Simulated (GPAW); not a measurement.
# LiCuO2 (C2/m): the Li K absorption edge, part 2 of 3

What does one-electron theory with a core hole give for the Li K edge of LiCuO2 (C2/m)?

GPAW 26.7.0; X-ray absorption from dipole matrix elements to empty bands, plane-wave PAW LDA+U.

So far. Step 2 (Ground state of the crystal): The mesh shows a gap of 0.74 eV, so the hole is first treated in a charged cell, without the excited electron. Step 3 (Spectrum without a core hole, Li atom 7): Main maxima below 24 eV (height): 0.7 eV (0.16), 6.7 eV (0.28) and 14.3 eV (2.64). A K edge sees empty p states on the absorber.

## Step 4: Reference energy of the supercell

Level of this step: plane-wave PAW DFT, LDA+U, self-consistent field (GPAW).

The photon energy needs a difference of total energies, so the cell and mesh of the coming hole run are first run without a hole.

Contents of scf.py:

```python
import numpy as np
from ase import Atoms
from ase.parallel import parprint, paropen
from gpaw import GPAW, PW, FermiDirac, Mixer, MixerDif, setup_paths
from gpaw.test import gen
setup_paths.insert(0, '.')
gen('Li', name='nch1s', xcname='LDA', corehole=(1, 0, 0), write_xml=True)
from gpaw.mpi import world
world.barrier()

atoms = Atoms('Cu6O12Li6',
    cell=[[-0.14428532, -4.04571878, -4.80049511],
     [0.14428532, -4.04571878, 4.80049511],
     [-5.70581632, -2.69714585, 0]],
    scaled_positions=[[0, 0, 0],
     [0.33333333, 0.33333333, 0],
     [0.66666667, 0.66666667, 0],
     [0.66666667, 0.66666667, 0.5],
     [0, 0, 0.5],
     [0.33333333, 0.33333333, 0.5],
     [0.02366288, 0.27580708, 0.55079505],
     [0.35699622, 0.60914042, 0.55079505],
     [0.69032955, 0.94247375, 0.55079505],
     [0.69032955, 0.94247375, 0.05079505],
     [0.02366288, 0.27580708, 0.05079505],
     [0.35699622, 0.60914042, 0.05079505],
     [0.64300378, 0.39085958, 0.94920495],
     [0.97633712, 0.72419292, 0.94920495],
     [0.30967045, 0.05752625, 0.94920495],
     [0.30967045, 0.05752625, 0.44920495],
     [0.64300378, 0.39085958, 0.44920495],
     [0.97633712, 0.72419292, 0.44920495],
     [0, 0.5, 0.25],
     [0.33333333, 0.83333333, 0.25],
     [0.66666667, 0.16666667, 0.25],
     [0.33333333, 0.83333333, 0.75],
     [0.66666667, 0.16666667, 0.75],
     [0, 0.5, 0.75]],
    magmoms=[1.0, 1.0, 1.0, -1.0, -1.0, -1.0, 0.0, 0.0, 0.0, 0.0, 0.0, 0.0, 0.0, 0.0, 0.0, 0.0, 0.0, 0.0, 0.0, 0.0, 0.0, 0.0, 0.0, 0.0],
    pbc=True)
atoms.calc = calc = GPAW(legacy_gpaw=True, mode=PW(500), xc='LDA', setups={'Cu': ':d,5', 18: 'nch1s'},
    kpts={'size': (2, 2, 2), 'gamma': True}, occupations=FermiDirac(0.02),
    charge=0, mixer=MixerDif(0.05, 8, 50), maxiter=150,
    convergence={'density': 0.0001}, txt='scf.txt')
energy = atoms.get_potential_energy() + calc.get_reference_energy()
ef = calc.get_fermi_level()
out = dict(energy=energy, fermi=ef, forces=atoms.get_forces().tolist(), magmoms=atoms.get_magnetic_moments().tolist())
parprint(f'all-electron energy {energy:.4f} eV, Fermi level {ef:.4f} eV')
ev = np.array([[calc.get_eigenvalues(k, s) for k in range(len(calc.get_ibz_k_points()))] for s in range(calc.get_number_of_spins())])
out['homo'], out['lumo'], out['counts'] = ev[ev < ef].max(), ev[ev > ef].min(), sorted(set((ev < ef).sum((0, 2)).tolist()))
out['filled'] = (ev[:, 0] < ef).sum(1).tolist()
import json
with paropen('out.json', 'w') as f:
    json.dump(out, f)
```

Started as:

```console
$ OMP_NUM_THREADS=1 mpirun -n 4 gpaw python scf.py
```

Numbers of over 12 decimals in the logs are rounded to 6 here.

The log of the run:

```text
Input parameters:
  convergence: {density: 0.0001}
  kpts: {gamma: True,
         size: (2, 2, 2)}
  maxiter: 150
  mixer: {backend: pulay,
          beta: 0.05,
          method: difference,
          nmaxold: 8,
          weight: 50}
  mode: {ecut: 500.0,
         name: pw}
  occupations: {fixmagmom: False,
                name: fermi-dirac,
                width: 0.02}
  setups: {18: nch1s,
           Cu: :d,5}

[...]
2s(1) :    -0.105610     0.995217
*s    :     0.894390
2p(0) :    -0.041382     0.995581
*p    :     0.958618
*d    :     0.000000
--------------------------------

Diagonalizing with gridspacing h=0.050

state   all-electron     PAW
-------------------------------
2s:      -0.105610    -0.105589
2p:      -0.041382    -0.041286
*d:                    0.026692
*f:                    0.061621
-------------------------------
all-electron energy -295369.5186 eV, Fermi level 3.5132 eV
[key lines of the parts left out:]
Converged after 18 iterations.
Dipole moment: (-0.002830, -0.001338, 0.000000) |e|*Ang
Free energy:   -130.386741
Fermi level: 3.51317
```

The job ended after 85 s (4 MPI ranks of Arm Neoverse V2, shared host; peak memory 0.55 GiB).

Reference energy: -295369.519 eV with the cores included.

## Step 5: Spectrum with FCH, Li atom 7

The holes are 6.3 Å apart. In GPAW the data set carries the hole's charge, so charge=0 means a charged cell and charge=-1 a neutral one. The excited electron is left out and a uniform background balances the charge. After the field has converged, empty bands are computed with the density fixed and the dipole matrix elements are summed.

Contents of xas.py:

```python
import numpy as np
from ase import Atoms
from ase.parallel import parprint, paropen
from gpaw import GPAW, PW, FermiDirac, Mixer, MixerDif, setup_paths
from gpaw.test import gen
setup_paths.insert(0, '.')
gen('Li', name='fch1s', xcname='LDA', corehole=(1, 0, 1), write_xml=True)
from gpaw.mpi import world
world.barrier()

atoms = Atoms('Cu6O12Li6',
    cell=[[-0.14428532, -4.04571878, -4.80049511],
     [0.14428532, -4.04571878, 4.80049511],
     [-5.70581632, -2.69714585, 0]],
    scaled_positions=[[0, 0, 0],
     [0.33333333, 0.33333333, 0],
     [0.66666667, 0.66666667, 0],
     [0.66666667, 0.66666667, 0.5],
     [0, 0, 0.5],
     [0.33333333, 0.33333333, 0.5],
     [0.02366288, 0.27580708, 0.55079505],
     [0.35699622, 0.60914042, 0.55079505],
     [0.69032955, 0.94247375, 0.55079505],
     [0.69032955, 0.94247375, 0.05079505],
     [0.02366288, 0.27580708, 0.05079505],
     [0.35699622, 0.60914042, 0.05079505],
     [0.64300378, 0.39085958, 0.94920495],
     [0.97633712, 0.72419292, 0.94920495],
     [0.30967045, 0.05752625, 0.94920495],
     [0.30967045, 0.05752625, 0.44920495],
     [0.64300378, 0.39085958, 0.44920495],
     [0.97633712, 0.72419292, 0.44920495],
     [0, 0.5, 0.25],
     [0.33333333, 0.83333333, 0.25],
     [0.66666667, 0.16666667, 0.25],
     [0.33333333, 0.83333333, 0.75],
     [0.66666667, 0.16666667, 0.75],
     [0, 0.5, 0.75]],
    magmoms=[1.0, 1.0, 1.0, -1.0, -1.0, -1.0, 0.0, 0.0, 0.0, 0.0, 0.0, 0.0, 0.0, 0.0, 0.0, 0.0, 0.0, 0.0, 0.0, 0.0, 0.0, 0.0, 0.0, 0.0],
    pbc=True)
atoms.calc = calc = GPAW(legacy_gpaw=True, mode=PW(500), xc='LDA', setups={'Cu': ':d,5', 18: 'fch1s'},
    kpts={'size': (2, 2, 2), 'gamma': True}, occupations=FermiDirac(0.02),
    charge=0, mixer=MixerDif(0.05, 8, 50), maxiter=150,
    convergence={'density': 0.0001}, txt='scf.txt')
energy = atoms.get_potential_energy() + calc.get_reference_energy()
ef = calc.get_fermi_level()
out = dict(energy=energy, fermi=ef, forces=atoms.get_forces().tolist(), magmoms=atoms.get_magnetic_moments().tolist())
parprint(f'all-electron energy {energy:.4f} eV, Fermi level {ef:.4f} eV')
ev = np.array([[calc.get_eigenvalues(k, s) for k in range(len(calc.get_ibz_k_points()))] for s in range(calc.get_number_of_spins())])
out['homo'], out['lumo'], out['counts'] = ev[ev < ef].max(), ev[ev > ef].min(), sorted(set((ev < ef).sum((0, 2)).tolist()))
out['filled'] = (ev[:, 0] < ef).sum(1).tolist()

from ase.units import Ha
from gpaw.xas import dipole_matrix_elements
nb = int(calc.get_number_of_electrons() / 2) + 135
top, nb = nb, nb + 8 + nb // 12
nscf = calc.fixed_density(kpts={'size': (3, 3, 3), 'gamma': True}, nbands=nb,
    convergence={'bands': top, 'eigenstates': 1e-5}, maxiter=60, txt='nscf.txt')
cell = atoms.cell.array
ops = [cell.T @ U.T @ np.linalg.inv(cell.T) for U in nscf.wfs.kd.symmetry.op_scc]
filled = [72, 72]  # bands filled in the ground state, by spin
E = np.arange(-6, 34, 0.1)
fwhm = np.interp(E, [4, 25], [0.9, 3.5])
Y, X, zero, highest = 0, 0, 1e9, 1e9
for spin in range(nscf.get_number_of_spins()):
    wfs = nscf.wfs
    A = dipole_matrix_elements(wfs.setups[18])
    eps = np.zeros((wfs.kd.nibzkpts, nb))
    d = np.zeros((3, A.shape[1], wfs.kd.nibzkpts, nb), complex)
    for kpt in wfs.kpt_u:
        if kpt.s == spin and 18 in kpt.P_ani:
            eps[kpt.k] = kpt.eps_n * Ha
            d[:, :, kpt.k] = (kpt.weight * wfs.nspins / 2) ** 0.5 * np.inner(A, kpt.P_ani[18])
    world.sum(eps)
    world.sum(d)
    T = np.einsum('amkn,bmkn->abkn', d, d.conj()).real
    T = sum(np.einsum('ai,ijkn,bj->abkn', R, T, R) for R in ops) / len(ops)
    empty = np.ones_like(eps, bool) & (np.arange(nb) >= filled[spin])
    zero, highest = min(zero, eps[empty].min()), min(highest, eps[:, top - 1].min())
    lines = [(eps, T, empty)] if spin == 0 else lines + [(eps, T, empty)]
for eps, T, empty in lines:
    f = np.einsum('aakn->akn', T).reshape(3, -1)
    x = eps.ravel() - zero
    w = np.interp(x, E, fwhm) / 2.35482
    g = np.exp(-0.5 * ((E[:, None] - x) / w) ** 2) / (w * (2 * np.pi) ** 0.5)
    Y = Y + (f * empty.ravel()) @ g.T
    X = X + (f * ~empty.ravel()) @ g.T
out.update(E=E.round(2).tolist(), xas=Y.tolist(), xes=X.tolist(), zero=zero, valid=highest - zero, nk=len(eps), nb=nb)
for i in range(0, len(E), 10):
    parprint(f'{E[i]:7.2f}', *(f'{v:10.3e}' for v in Y[:, i]))
import json
with paropen('out.json', 'w') as f:
    json.dump(out, f)
```

Started as:

```console
$ OMP_NUM_THREADS=1 mpirun -n 4 gpaw python xas.py
```

The log of the run:

```text
Input parameters:
  convergence: {density: 0.0001}
  kpts: {gamma: True,
         size: (2, 2, 2)}
  maxiter: 150
  mixer: {backend: pulay,
          beta: 0.05,
          method: difference,
          nmaxold: 8,
          weight: 50}
  mode: {ecut: 500.0,
         name: pw}
  occupations: {fixmagmom: False,
                name: fermi-dirac,
                width: 0.02}
  setups: {18: fch1s,
           Cu: :d,5}

Initialize ...

[... PAW data sets ...]

Reference energy: -295171.743282  # eV

Spin-polarized calculation.
Initial magnetic moment: 0.000000

[... convergence settings ...]
Symmetries present (total): 1
  [... symmetry matrices ...]

8 k-points: 2 x 2 x 2 Monkhorst-Pack grid + [1/4,1/4,1/4]
8 k-points in the irreducible part of the Brillouin zone
       k-points in crystal coordinates                weights
   0:     0.00000000    0.00000000    0.00000000          1/8
   1:     0.00000000    0.00000000    0.50000000          1/8
   2:     0.00000000    0.50000000    0.00000000          1/8
   3:     0.00000000    0.50000000    0.50000000          1/8
   4:     0.50000000    0.00000000    0.00000000          1/8
   5:     0.50000000    0.00000000    0.50000000          1/8
   6:     0.50000000    0.50000000    0.00000000          1/8
   7:     0.50000000    0.50000000    0.50000000          1/8

Wave functions: Plane wave expansion
  Cutoff energy: 500.000 eV
  Number of coefficients (min, max): 5588, 5640
  Pulay-stress correction: 0.000000 eV/Ang^3 (de/decut=0.000000)
  Using FFTW library
  Wavefunction extrapolation:
    Improved wavefunction reuse through dual PAW basis

Occupation numbers: Fermi-Dirac:
  width: 0.0200  # eV

Eigensolver
   Davidson(niter=2)

Densities:
  Coarse grid: 35*35*35 grid
  Fine grid: 70*70*70 grid
  Total Charge: 1.000000

Density mixing:
  Method: difference
  Backend: pulay
  Linear mixing parameter: 0.05
  old densities: 8
  Width of damping distribution: 1.1
  Damping of long wavelength oscillations: 50

[... Hamiltonian set-up ...]
Number of atoms: 24
Number of atomic orbitals: 126
Number of bands in calculation: 91
Number of valence electrons: 144
Bands to converge: occupied

... initialized

Initializing position-dependent things.

Density initialized from atomic densities
Creating initial wave functions:
  91 bands from LCAO basis set

                     Li
             Li          O
                 OCLi     Cu
            Li O       OCu
                 Cu  O
              O   O    Cu
          O    Cu
         O          Li
            Li O
       O

Atomic positions and initial magnetic moments

Positions:
   0 Cu     0.000000    0.000000    0.000000    ( 0.0000,  0.0000,  1.0000)
   1 Cu     0.000000   -2.697146    0.000000    ( 0.0000,  0.0000,  1.0000)
   2 Cu    -0.000000   -5.394292    0.000000    ( 0.0000,  0.0000,  1.0000)
   3 Cu    -2.852908   -6.742865    0.000000    ( 0.0000,  0.0000, -1.0000)
   4 Cu    -2.852908   -1.348573    0.000000    ( 0.0000,  0.0000, -1.0000)
   5 Cu    -2.852908   -4.045719    0.000000    ( 0.0000,  0.0000, -1.0000)
   6 O     -3.106355   -2.697146    1.210417    ( 0.0000,  0.0000,  0.0000)
[...]
21 Li    -4.207220   -6.742865    2.400248    ( 0.0000,  0.0000,  0.0000)
  22 Li    -4.351505   -5.394292   -2.400248    ( 0.0000,  0.0000,  0.0000)
  23 Li    -4.207220   -4.045719    2.400248    ( 0.0000,  0.0000,  0.0000)

Unit cell:
           periodic     x           y           z      points  spacing
  1. axis:    yes   -0.144285   -4.045719   -4.800495    35     0.1652
  2. axis:    yes    0.144285   -4.045719    4.800495    35     0.1673
  3. axis:    yes   -5.705816   -2.697146    0.000000    35     0.1629

  Lengths:   6.279603   6.279603   6.311175
  Angles:   75.252502  72.776157  99.779048

Effective grid spacing dv^(1/3) = 0.1729

iter:   1  -179.356040                   -0.0000
[...]
2 Cu ( 0.000000,  0.000000, -0.000529)
   3 Cu ( 0.000000,  0.000000, -0.000387)
   4 Cu ( 0.000000,  0.000000, -0.000416)
   5 Cu ( 0.000000,  0.000000, -0.000639)
   6 O  ( 0.000000,  0.000000,  0.011761)
   7 O  ( 0.000000,  0.000000, -0.000087)
   8 O  ( 0.000000,  0.000000,  0.000001)
   9 O  ( 0.000000,  0.000000,  0.001337)
  10 O  ( 0.000000,  0.000000,  0.006725)
  11 O  ( 0.000000,  0.000000,  0.006784)
  12 O  ( 0.000000,  0.000000, -0.000122)
  13 O  ( 0.000000,  0.000000,  0.011718)
  14 O  ( 0.000000,  0.000000, -0.000036)
  15 O  ( 0.000000,  0.000000,  0.001369)
  16 O  ( 0.000000,  0.000000,  0.006814)
  17 O  ( 0.000000,  0.000000,  0.006755)
  18 Li ( 0.000000,  0.000000, -0.047211)
  19 Li ( 0.000000,  0.000000, -0.000055)
  20 Li ( 0.000000,  0.000000, -0.000055)
  21 Li ( 0.000000,  0.000000, -0.000005)
  22 Li ( 0.000000,  0.000000, -0.000005)
  23 Li ( 0.000000,  0.000000, -0.000006)

Energy contributions relative to reference atoms: (reference = -295171.743282)

Kinetic:        +26.909222
Potential:      -56.645667
External:        +0.000000
XC:            -120.923117
Entropy (-ST):   -0.000000
Local:           +0.716145
SIC:             +0.000000
--------------------------
Free energy:   -149.943417
Extrapolated:  -149.943417

Spin contamination: 0.369753 electrons
Showing only first 2 kpts
                      Up                     Down
 Kpt  Band  Eigenvalues  Occupancy  Eigenvalues  Occupancy
  0    70      2.88991    1.00000      2.89110    1.00000
  0    71      3.29060    1.00000      3.29398    1.00000
  0    72      4.04713    0.00000      4.02294    0.00000
  0    73      4.07785    0.00000      4.05411    0.00000

  1    70      2.88981    1.00000      2.89162    1.00000
  1    71      2.97416    1.00000      2.97662    1.00000
  1    72      3.97183    0.00000      3.94549    0.00000
  1    73      4.01163    0.00000      3.98859    0.00000

Fermi level: 3.62770

Gap: 0.652 eV
Transition (v -> c):
  (s=1, k=0, n=71, [0.00, 0.00, 0.00]) -> (s=1, k=1, n=72, [0.00, 0.00, 0.50])
Direct/indirect transitions are different
Direct gap: 0.729 eV
Transition at: (s=1, k=0, n=71, [0.00, 0.00, 0.00])

Forces in eV/Ang:
  0 Cu   -0.17029   -0.02839    0.06823
  1 Cu    0.16594   -0.01195   -0.47755
  2 Cu   -0.10273    0.03740    0.11063
  3 Cu   -0.16594    0.01194    0.47755
  4 Cu    0.17029    0.02839   -0.06822
  5 Cu    0.10273   -0.03740   -0.11063
  6 O     1.01690   -0.00112    0.35732
[...]
21 Li    0.10621   -0.08340   -0.02814
 22 Li   -0.10621    0.08340    0.02814
 23 Li    0.00000    0.00000    0.00000
Scalar-relativistic atomic LDA calculation for Li (Lithium, Z=3)
Core hole in 1s state (1s occupation: 1.0)
300 radial gridpoints.
|------------------------------------------------|
|------------------------------------------------|
[... the atom generator's iteration count ...]

Energy contributions:
-------------------------
Kinetic:       +4.802428
XC:            -0.868730
Potential:     -8.792701
-------------------------
Total:         -4.859003

state      eigenvalue         ekin         rmax
-----------------------------------------------
1s^1.0 :    -3.111117     4.172383        0.342
2s^1.0 :    -0.451969     0.630045        2.146
2p^0.0 :    -0.373048     0.566752        1.896
-----------------------------------------------
(units: Bohr and Hartree)

Generating PAW setup
Kinetic energy of the core from tauc = 4.172937
Cutoffs:
rc(s)=2.000
rc(p)=2.000
rc(d)=2.000
rc(vbar)=1.800
rc(comp)=2.000
rc(nct)=2.000

Kinetic energy of the core states: 4.172383
Charge: 1.0
Core electrons: 1.0
Valence electrons: 1.0
Pseudo-core charge: 0.040575
Shape function alpha=2.500
Pseudo-electron charge 1.068451
state    eigenvalue         norm
--------------------------------
2s(1) :    -0.451969     1.027876
*s    :     0.548031
2p(0) :    -0.373048     0.945113
*p    :     0.626952
*d    :     0.000000
--------------------------------

Diagonalizing with gridspacing h=0.050

state   all-electron     PAW
-------------------------------
2s:      -0.451969    -0.451984
2p:      -0.373048    -0.373160
*d:                   -0.093511
*f:                   -0.020693
-------------------------------
all-electron energy -295321.6867 eV, Fermi level 3.6277 eV
  -6.00  1.733e-60  1.278e-58  5.040e-61
  -5.00  9.146e-44  3.031e-42  2.717e-44
  -4.00  5.505e-30  7.828e-29  1.668e-30
  -3.00  3.737e-19  2.258e-18  1.174e-19
  -2.00  2.959e-11  7.730e-11  1.027e-11
  -1.00  3.139e-06  3.668e-06  1.382e-06
  -0.00  6.128e-04  5.531e-04  3.863e-04
[...]
31.00  2.136e-03  3.210e-03  2.286e-03
  32.00  2.435e-03  2.957e-03  2.066e-03
  33.00  2.586e-03  2.725e-03  2.010e-03
[key lines of the parts left out:]
Converged after 19 iterations.
Dipole moment: (0.282855, 0.133706, 0.000000) |e|*Ang
```

It took 6.3 min on 4 MPI ranks; peak memory 0.83 GiB; 25 min of CPU time.

The Li K spectrum, Li atom 7, full core hole (charged cell) (energy from the lowest empty level; intensity scaled to a mean of 1 over the first 20 eV; polarised curves are means over the symmetry-equivalent atoms):

```
E (eV)  isotropic  ε ∥ x  ε ∥ y  ε ∥ z
  -2.0       0.00   0.00   0.00   0.00
  -1.5       0.00   0.00   0.00   0.00
  -1.0       0.00   0.00   0.00   0.00
  -0.5       0.01   0.02   0.01   0.01
   0.0       0.09   0.11   0.09   0.07
   0.5       0.20   0.18   0.26   0.15
   1.0       0.18   0.12   0.27   0.14
   1.5       0.06   0.03   0.09   0.05
   2.0       0.01   0.00   0.01   0.00
   2.5       0.00   0.00   0.00   0.00
   3.0       0.00   0.00   0.00   0.00
   3.5       0.00   0.00   0.00   0.00
   4.0       0.01   0.00   0.00   0.01
   4.5       0.07   0.03   0.03   0.13
   5.0       0.29   0.13   0.24   0.50
   5.5       0.85   0.37   1.03   1.15
   6.0       1.66   0.70   2.51   1.78
   6.5       2.03   0.87   3.34   1.87
   7.0       1.88   0.94   2.95   1.76
   7.5       2.25   1.55   2.92   2.28
   8.0       3.29   2.98   3.60   3.28
   8.5       3.88   4.45   3.47   3.73
   9.0       3.40   4.72   2.22   3.26
   9.5       2.53   3.88   1.08   2.63
  10.0       2.05   3.11   0.61   2.44
  10.5       1.90   2.86   0.51   2.35
  11.0       1.68   2.63   0.49   1.93
  11.5       1.32   2.10   0.53   1.33
  12.0       0.99   1.45   0.66   0.86
  12.5       0.83   0.98   0.89   0.61
  13.0       0.80   0.73   1.15   0.52
  13.5       0.81   0.61   1.34   0.48
  14.0       0.80   0.53   1.41   0.46
  14.5       0.76   0.45   1.40   0.43
  15.0       0.72   0.36   1.38   0.41
  15.5       0.70   0.29   1.37   0.43
  16.0       0.68   0.26   1.31   0.47
  16.5       0.63   0.26   1.14   0.49
  17.0       0.55   0.27   0.89   0.48
  17.5       0.45   0.27   0.63   0.46
  18.0       0.38   0.27   0.43   0.45
  18.5       0.34   0.26   0.30   0.46
  19.0       0.32   0.25   0.24   0.48
  19.5       0.33   0.25   0.21   0.51
  20.0       0.33   0.27   0.21   0.53
  20.5       0.35   0.30   0.22   0.53
  21.0       0.36   0.33   0.23   0.53
  21.5       0.38   0.37   0.24   0.52
  22.0       0.39   0.40   0.26   0.51
  22.5       0.39   0.42   0.28   0.48
  23.0       0.39   0.43   0.29   0.46
  23.5       0.40   0.45   0.30   0.44
  24.0       0.40   0.47   0.30   0.43
  24.5       0.40   0.48   0.30   0.43
  25.0       0.41   0.49   0.30   0.44
  25.5       0.41   0.48   0.30   0.44
  26.0       0.40   0.46   0.31   0.44
  26.5       0.40   0.43   0.33   0.43
  27.0       0.40   0.40   0.36   0.42
  27.5       0.40   0.37   0.40   0.42
  28.0       0.40   0.34   0.44   0.43
  28.5       0.41   0.32   0.48   0.44
  29.0       0.42   0.31   0.52   0.44
  29.5       0.43   0.31   0.55   0.44
  30.0       0.44   0.32   0.56   0.43
  30.5       0.44   0.34   0.56   0.42
  31.0       0.44   0.37   0.55   0.39
  31.5       0.43   0.39   0.53   0.37
  32.0       0.43   0.42   0.51   0.35
```

Main maxima below 24 eV (height): 0.7 eV (0.21), 6.5 eV (2.03) and 8.5 eV (3.88). 

The hole costs E(hole) − E(ground) = 47.83 eV, and the lowest empty level of the hole cell on the spectrum's mesh lies at 3.92 eV, which puts the zero at 51.76 eV.

[end of part 2 of 3]

[Banner, clock and machine lines of the logs are left out without a mark of their own.]

[Logs are printed without paths, hosts, clocks, repeated set-up lines and the standing remarks that a program may print on its own settings, such as how far it seeks lower states.]

[Hosts, paths, dates, database ids (printed as entryN), source tags and the programs' standing remarks are cut or masked in the printed files.]

[Lists of maxima count a maximum above −3 eV only where it reaches 4 % of the highest in the window and stands out from its surroundings by 2 % of it (1.5 % where it reaches 55 %); shoulders and weaker maxima are passed over, and of the rest the first, up to two pre-edge ones and the few strongest are named.]
